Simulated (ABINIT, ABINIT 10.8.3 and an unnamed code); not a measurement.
# Do two plane-wave codes agree on SiC (F-43m)?

Aim: repeat a many-body step on SiC (F-43m) in a second program.

Program: ABINIT 10.8.3 and the unnamed code. Level of theory: PBE and many-body steps on it, plane waves. Results are calculated unless marked as measured.

## (1) The starting structure

Symmetry: F-43m, No. 216, cubic system. Conventional cell: a = 4.358 Å, b = 4.358 Å, c = 4.358 Å, α = 90.00°, β = 90.00°, γ = 90.00°. Si has 4 C at 1.89 Å nearest. C has 4 Si at 1.89 Å nearest. Farther neighbours are not listed.

The cell and positions come from the Crystallography Open Database and are kept as given unless a step says otherwise.

## (2) Empty states on the mesh, 8×8×8 mesh, 387 bands

This step: ABINIT 10.8.3; DFT, PBE, plane waves, norm-conserving pseudopotentials.

The sums over transitions need many empty states on a uniform mesh; this step solves for them.

File run.abi:

```
acell 3*1.0 Angstrom
rprim 
  -0.000000000000 2.179000000000 2.179000000000
  2.179000000000 0.000000000000 2.179000000000
  2.179000000000 2.179000000000 -0.000000000000
ntypat 2
znucl 14 6
natom 2
typat 1 2
xred 
  0.000000000000 0.000000000000 0.000000000000
  0.250000000000 0.250000000000 0.250000000000
pp_dirpath "pseudos"
pseudos "Si.upf, C.upf"
ecut 37
ngkpt 8 8 8
nshiftk 1
shiftk 0 0 0
kptopt 1
chksymbreak 0
irdden 1
istwfk *1
nband 387
prtvol 0
optdriver 6
gwr_task "HDIAGO"
paral_kgb 0
occopt 1
indata_prefix "in"
outdata_prefix "out"
tmpdata_prefix "tmp"
```

Command:

```console
> OMP_NUM_THREADS=1 mpirun -n 8 abinit run.abi > log
```

The log of the run:

```text
.Version 10.8.3 of ABINIT. v10.8.2 released Aug 2026.

 Symmetries : space group F-4 3 m (#216); Bravais cF (face-center cubic)
[... echo of the input left out ...]
== DATASET  1 ==================================================================
-   mpi_nproc: 8, omp_nthreads: 1 (-1 if OMP is not activated)

--- !DatasetInfo
iteration_state: {dtset: 1, }
dimensions: {natom: 2, nkpt: 29, mband: 387, nsppol: 1, nspinor: 1, nspden: 1, mpw: 1524, }
cutoff_energies: {ecut:  37.0, pawecutdg:  -1.0, }
[...]
Indirect band gap semiconductor
 Fundamental gap:     1.361 (eV)
   VBM:     6.835 (eV) at k: [ 0.0000E+00,  0.0000E+00,  0.0000E+00]
   CBM:     8.196 (eV) at k: [ 5.0000E-01,  5.0000E-01,  0.0000E+00]
 Direct gap:         4.553 (eV) at k: [ 5.0000E-01,  5.0000E-01,  0.0000E+00]

== END DATASET(S) ==============================================================
================================================================================

 -outvars: echo values of variables after computation  --------
           etotal      0.0000000000E+00
            nband         387
             nkpt          29
          spgroup         216
 [... the other variables as echoed above ...]

 Calculation completed.
```

It took 13 s on 8 MPI ranks of Intel Xeon at 2.80GHz (Skylake/Cascade Lake), shared host; peak memory 1.4 GiB; 1.8 min of CPU time.

Numbers from this step:

| Property | Result |
| --- | --- |
| gap | 1.361 eV |
| k of the valence top | 0, 0, 0 |
| k of the conduction bottom | 0.5, 0.5, 0 |
| least direct gap | 4.553 eV |
| k points computed | 29 |
| lowest point of the top converged band, above the valence top | 377.4434 eV |

On this mesh the gap is 1.361 eV.

The density comes from a self-consistent run that is not shown.

## (3) Screening, 8×8×8 mesh, 157 bands, screening to 283 eV

The RPA dielectric matrix is built and inverted for each q.

This step: RPA screening on PBE, plane waves, norm-conserving pseudopotentials.

Edit run.abi of step 2 so:

```diff
@@ -20,10 +20,11 @@
 chksymbreak 0
-irdden 1
 istwfk *1
-nband 387
-prtvol 0
-optdriver 6
-gwr_task "HDIAGO"
-paral_kgb 0
 occopt 1
+irdwfk 1
+optdriver 3
+nband 157
+ecuteps 10.4
+inclvkb 2
+awtr 1
+symchi 1
 indata_prefix "in"
```

The log of the run:

```text
.Version 10.8.3 of ABINIT. v10.8.2 released Aug 2026.

 Symmetries : space group F-4 3 m (#216); Bravais cF (face-center cubic)
[... echo of the input left out ...]
== DATASET  1 ==================================================================
-   mpi_nproc: 8, omp_nthreads: 1 (-1 if OMP is not activated)

--- !DatasetInfo
iteration_state: {dtset: 1, }
dimensions: {natom: 2, nkpt: 29, mband: 157, nsppol: 1, nspinor: 1, nspden: 1, mpw: 1524, }
cutoff_energies: {ecut:  37.0, pawecutdg:  -1.0, }
electrons: {nelect:   8.00000000E+00, charge:   0.00000000E+00, occopt:   1.00000000E+00, tsmear:   1.00000000E-02, }

 SCREENING: Calculation of the susceptibility and dielectric matrices

 Based on a program developped by R.W. Godby, V. Olevano, G. Onida, and L. Reining.
 Incorporated in ABINIT by V. Olevano, G.-M. Rignanese, and M. Torrent.
.Using double precision arithmetic ; gwpc =  8

[... cell and pseudopotentials left out ...]
--------------------------------------------------------------------------------

 ==== K-mesh for the wavefunctions ====
 Number of points in the irreducible wedge :    29
[... list of points left out ...]
 Together with 24 symmetry operations and time-reversal symmetry
 yields   512 points in the full Brillouin Zone.

 ==== Q-mesh for the screening function ====
 Number of points in the irreducible wedge :    29
[... list of points left out ...]
 Together with 24 symmetry operations and time-reversal symmetry
 yields   512 points in the full Brillouin Zone.

 setmesh: FFT mesh size selected  =    25x   25x   25
          total number of points  =        15625

 vcoul_init : cutoff-mode = AUXILIARY_FUNCTION
 q-points for optical limit:   1
     1)      0.000010    0.000020    0.000030

- screening: taking advantage of time-reversal symmetry
- Maximum band index for partially occupied states nbvw = 4
- Remaining bands to be divided among processors   nbcw = 153
- Number of bands treated by each node ~19

 Number of electrons calculated from density =    8.0000; Expected =    8.0000
 average of density, n =  0.057292
 r_s =    1.6092
 omega_plasma =   23.0888 [eV]

 calculating chi0 at frequencies [eV] :
  1    0.000000E+00    0.000000E+00
  2    0.000000E+00    2.308880E+01

--------------------------------------------------------------------------------
  q-point number  1        q = ( 0.000000, 0.000000, 0.000000) [r.l.u.]
--------------------------------------------------------------------------------
[... chi0 elements left out ...]
 For q-point:  0.000010 0.000020 0.000030
  dielectric constant =   6.6712
  dielectric constant without local fields =   7.3105

  Average fulfillment of the sum rule on Im[epsilon] for q-point    1 :     95.08  [%]
[... wings left out ...]
  q-point number  2        q = ( 0.125000, 0.000000, 0.000000) [r.l.u.]
--------------------------------------------------------------------------------
[... chi0 elements left out ...]
  Average fulfillment of the sum rule on Im[epsilon] for q-point    2 :     97.51  [%]

 [... 27 further q-points ...]
```

It took 2.9 min on 8 MPI ranks; peak memory 2.6 GiB; 23 min of CPU time.

Numbers from this step:

- ε∞ with local fields, on this mesh, along the program's q direction: 6.671
- the same without local fields: 7.311
- plasma frequency: 23.09 eV
- plane waves in the screening matrix: 229

Local fields lower ε∞ by 9 %.

## (4) ABINIT, norm-conserving, Godby-Needs plasmon pole

The self-energy is evaluated for the states that the input lists, and the levels follow from it, in one-shot runs by the linearised quasiparticle equation.

This step: G0W0 on PBE, plane waves, norm-conserving pseudopotentials.

Edit run.abi of step 3 so:

```diff
@@ -23,8 +23,17 @@
 irdwfk 1
-optdriver 3
+optdriver 4
 nband 157
+gwcalctyp 0
+ecutsigx 37
+symsigma 1
+nkptgw 2
+kptgw 
+  0.0000000000 0.0000000000 0.0000000000
+  0.5000000000 0.5000000000 0.0000000000
+bdgw 
+  2 8
+  3 6
 ecuteps 10.4
-inclvkb 2
-awtr 1
-symchi 1
+irdscr 1
+ppmodel 1
 indata_prefix "in"
```

The log of the run:

```text
.Version 10.8.3 of ABINIT. v10.8.2 released Aug 2026.

 Symmetries : space group F-4 3 m (#216); Bravais cF (face-center cubic)
[... echo of the input left out ...]
== DATASET  1 ==================================================================
-   mpi_nproc: 8, omp_nthreads: 1 (-1 if OMP is not activated)

--- !DatasetInfo
iteration_state: {dtset: 1, }
dimensions: {natom: 2, nkpt: 29, mband: 157, nsppol: 1, nspinor: 1, nspden: 1, mpw: 1524, }
cutoff_energies: {ecut:  37.0, pawecutdg:  -1.0, }
electrons: {nelect:   8.00000000E+00, charge:   0.00000000E+00, occopt:   1.00000000E+00, tsmear:   1.00000000E-02, }

 SIGMA: Calculation of the GW corrections

 Based on a program developped by R.W. Godby, V. Olevano, G. Onida, and L. Reining.
 Incorporated in ABINIT by V. Olevano, G.-M. Rignanese, and M. Torrent.
.Using double precision arithmetic ; gwpc =  8

[... cell and pseudopotentials left out ...]
--------------------------------------------------------------------------------

 ==== K-mesh for the wavefunctions ====
 Number of points in the irreducible wedge :    29
[... list of points left out ...]
 Together with 24 symmetry operations and time-reversal symmetry
 yields   512 points in the full Brillouin Zone.

 ==== Q-mesh for screening function ====
 Number of points in the irreducible wedge :    29
[... list of points left out ...]
 Together with 24 symmetry operations and time-reversal symmetry
 yields   512 points in the full Brillouin Zone.

 vcoul_init : cutoff-mode = AUXILIARY_FUNCTION
 q-points for optical limit:   1
     1)      0.000010    0.000020    0.000030
 setmesh: FFT mesh size selected  =    32x   32x   32
          total number of points  =        32768

 Number of electrons calculated from density =    8.0000; Expected =    8.0000
 average of density, n =  0.057292
 r_s =    1.6092
 omega_plasma =   23.0888 [eV]

 === KS Band Gaps ===
  >>>> For spin  1
   Minimum direct gap =   4.5530 [eV], located at k-point      :   0.5000  0.5000  0.0000
   Fundamental gap    =   1.3613 [eV], Top of valence bands at :   0.0000  0.0000  0.0000
                                       Bottom of conduction at :   0.5000  0.5000  0.0000
 SIGMA fundamental parameters:
 PLASMON POLE MODEL  1
 number of plane-waves for SigmaX                 1459
 number of plane-waves for SigmaC and W            229
 number of plane-waves for wavefunctions          1459
 number of bands                                   157
 number of independent spin polarizations            1
 number of spinorial components                      1
 number of k-points in IBZ                          29
 number of q-points in IBZ                          29
 number of symmetry operations                      24
 number of k-points in BZ                          512
 number of q-points in BZ                          512
 number of frequencies for dSigma/dE                 9
 frequency step for dSigma/dE [eV]                0.25
 number of omega for Sigma on real axis              0
 max omega for Sigma on real axis  [eV]           0.00
 zcut for avoiding poles [eV]                     0.10

 EPSILON^-1 parameters (SCR file):
 dimension of the eps^-1 matrix on file            229
 dimension of the eps^-1 matrix used               229
 number of plane-waves for wavefunctions          1459
 number of bands                                   157
 number of q-points in IBZ                          29
 number of frequencies                               2
 number of real frequencies                          1
 number of imag frequencies                          1

 matrix elements of self-energy operator (all in [eV])

 Perturbative Calculation

--- !SelfEnergy_ee
iteration_state: {dtset: 1, }
kpoint     : [   0.000,    0.000,    0.000, ]
spin       : 1
KS_gap     :    6.223
QP_gap     :    7.140
Delta_QP_KS:    0.917
data: !SigmaeeData |
     Band     E0 <VxcDFT>   SigX SigC(E0)      Z dSigC/dE  Sig(E)    E-E0       E
        2   6.835 -14.927 -17.547   1.779   0.792  -0.263 -15.593  -0.666   6.169
        3   6.835 -14.927 -17.547   1.779   0.792  -0.263 -15.593  -0.666   6.169
        4   6.835 -14.927 -17.547   1.779   0.792  -0.263 -15.593  -0.666   6.169
        5  13.058 -13.214  -7.586  -5.311   0.790  -0.266 -12.963   0.251  13.310
        6  14.146 -11.329  -5.851  -5.150   0.806  -0.241 -11.065   0.264  14.411
        7  14.146 -11.329  -5.851  -5.150   0.806  -0.241 -11.065   0.264  14.411
        8  14.146 -11.329  -5.851  -5.150   0.806  -0.241 -11.065   0.264  14.411

--- !SelfEnergy_ee
iteration_state: {dtset: 1, }
kpoint     : [   0.500,    0.500,    0.000, ]
spin       : 1
KS_gap     :    4.553
QP_gap     :    5.610
Delta_QP_KS:    1.057
data: !SigmaeeData |
     Band     E0 <VxcDFT>   SigX SigC(E0)      Z dSigC/dE  Sig(E)    E-E0       E
        3   3.643 -13.566 -17.410   2.626   0.782  -0.279 -14.518  -0.952   2.691
        4   3.643 -13.566 -17.410   2.626   0.782  -0.279 -14.518  -0.952   2.691
        5   8.196 -10.510  -6.435  -3.946   0.820  -0.219 -10.405   0.105   8.301
        6  11.168 -10.772  -5.999  -4.441   0.822  -0.216 -10.499   0.274  11.442

== END DATASET(S) ==============================================================
================================================================================

 -outvars: echo values of variables after computation  --------
           etotal      0.0000000000E+00
            nband         157
             nkpt          29
          spgroup         216
 [... the other variables as echoed above ...]

 Calculation completed.
```

Run time: 25 s. Hardware: 8 MPI ranks; peak memory 2.7 GiB; 3.3 min of CPU time.

Numbers from this step:

```
G0W0 gap on the points computed              : 2.132 eV
starting gap on the mesh                     : 1.361 eV
k of the valence top                         : 0, 0, 0
k of the conduction bottom                   : 0.5, 0.5, 0
Z at the valence top                         : 0.792
Z at the conduction bottom                   : 0.82
least direct G0W0 gap on the computed points : 5.61 eV
```

The gap on the mesh goes from 1.36 eV to 2.13 eV, a correction of +0.77 eV.

## (5) Screening, 8×8×8 mesh, 157 bands, screening to 283 eV

This step: RPA screening on PBE, plane waves, norm-conserving pseudopotentials.

Edit run.abi of step 4 so:

```diff
@@ -23,17 +23,14 @@
 irdwfk 1
-optdriver 4
+optdriver 3
 nband 157
-gwcalctyp 0
-ecutsigx 37
-symsigma 1
-nkptgw 2
-kptgw 
-  0.0000000000 0.0000000000 0.0000000000
-  0.5000000000 0.5000000000 0.0000000000
-bdgw 
-  2 8
-  3 6
 ecuteps 10.4
-irdscr 1
-ppmodel 1
+inclvkb 2
+awtr 1
+symchi 1
+gwcalctyp 2
+nfreqre 16
+freqremax 40 eV
+nfreqim 8
+spmeth 1
+nomegasf 120
 indata_prefix "in"
```

The log of the run:

```text
.Version 10.8.3 of ABINIT. v10.8.2 released Aug 2026.

 Symmetries : space group F-4 3 m (#216); Bravais cF (face-center cubic)
[... echo of the input left out ...]
== DATASET  1 ==================================================================
-   mpi_nproc: 8, omp_nthreads: 1 (-1 if OMP is not activated)

--- !DatasetInfo
iteration_state: {dtset: 1, }
dimensions: {natom: 2, nkpt: 29, mband: 157, nsppol: 1, nspinor: 1, nspden: 1, mpw: 1524, }
cutoff_energies: {ecut:  37.0, pawecutdg:  -1.0, }
electrons: {nelect:   8.00000000E+00, charge:   0.00000000E+00, occopt:   1.00000000E+00, tsmear:   1.00000000E-02, }

 SCREENING: Calculation of the susceptibility and dielectric matrices

 Based on a program developped by R.W. Godby, V. Olevano, G. Onida, and L. Reining.
 Incorporated in ABINIT by V. Olevano, G.-M. Rignanese, and M. Torrent.
.Using double precision arithmetic ; gwpc =  8

[... cell and pseudopotentials left out ...]
--------------------------------------------------------------------------------

 ==== K-mesh for the wavefunctions ====
 Number of points in the irreducible wedge :    29
[... list of points left out ...]
 Together with 24 symmetry operations and time-reversal symmetry
 yields   512 points in the full Brillouin Zone.

 ==== Q-mesh for the screening function ====
 Number of points in the irreducible wedge :    29
[... list of points left out ...]
 Together with 24 symmetry operations and time-reversal symmetry
 yields   512 points in the full Brillouin Zone.

 setmesh: FFT mesh size selected  =    25x   25x   25
          total number of points  =        15625

 vcoul_init : cutoff-mode = AUXILIARY_FUNCTION
 q-points for optical limit:   1
     1)      0.000010    0.000020    0.000030

- screening: taking advantage of time-reversal symmetry
- Maximum band index for partially occupied states nbvw = 4
- Remaining bands to be divided among processors   nbcw = 153
- Number of bands treated by each node ~19

 Number of electrons calculated from density =    8.0000; Expected =    8.0000
 average of density, n =  0.057292
 r_s =    1.6092
 omega_plasma =   23.0888 [eV]

 calculating chi0 at frequencies [eV] :
  1    0.000000E+00    0.000000E+00
  2    2.666667E+00    0.000000E+00
  3    5.333333E+00    0.000000E+00
[...]
23    0.000000E+00    5.880317E+01
 24    0.000000E+00    8.279550E+01

--------------------------------------------------------------------------------
  q-point number  1        q = ( 0.000000, 0.000000, 0.000000) [r.l.u.]
--------------------------------------------------------------------------------
[... chi0 elements left out ...]
  [... further frequencies ...]

 No. of calculated frequencies >  15, stop printing
 For q-point:  0.000010 0.000020 0.000030
  dielectric constant =   6.8041
  dielectric constant without local fields =   7.4648

  Average fulfillment of the sum rule on Im[epsilon] for q-point    1 :     95.08  [%]
[... wings left out ...]
  q-point number  2        q = ( 0.125000, 0.000000, 0.000000) [r.l.u.]
--------------------------------------------------------------------------------
[... chi0 elements left out ...]
  [... further frequencies ...]

 No. of calculated frequencies >  15, stop printing
  Average fulfillment of the sum rule on Im[epsilon] for q-point    2 :     97.51  [%]

 [... 27 further q-points ...]
```

Elapsed: 7.9 min, on 8 MPI ranks; peak memory 3 GiB; 63 min of CPU time.

Numbers from this step:

```yaml
eps_infinity_with_local_fields_on_this_mesh_along_the_program_s_q_direction: 6.804
the_same_without_local_fields: 7.465
plasma_frequency: 23.09 eV
plane_waves_in_the_screening_matrix: 229
```

(Continued in part 2 of 2.)

[Paths, hosts, dates, memory and timing lines, banners, echoed tables and standing remarks are left out of the program output.]

[Logs are printed without paths, hosts, clocks, repeated set-up lines and the standing remarks that a program may print on its own settings, such as how far it seeks lower states.]

[Runs of the session that timed out or met a known fault of the program may be left out.]

[Hosts, paths, dates, database ids (printed as entryN), source tags and the programs' standing remarks are cut or masked in the printed files.]

[G0W0 gaps are taken among the corrected bands and points alone; a level outside them can change the order at an edge.]

[Where the unnamed code stands beside ABINIT at settings called matched, ABINIT's density can come from a denser mesh and the files from another edition; pairs whose starting gaps differed by over 0.03 eV were left out, so agreement reads better than it is.]
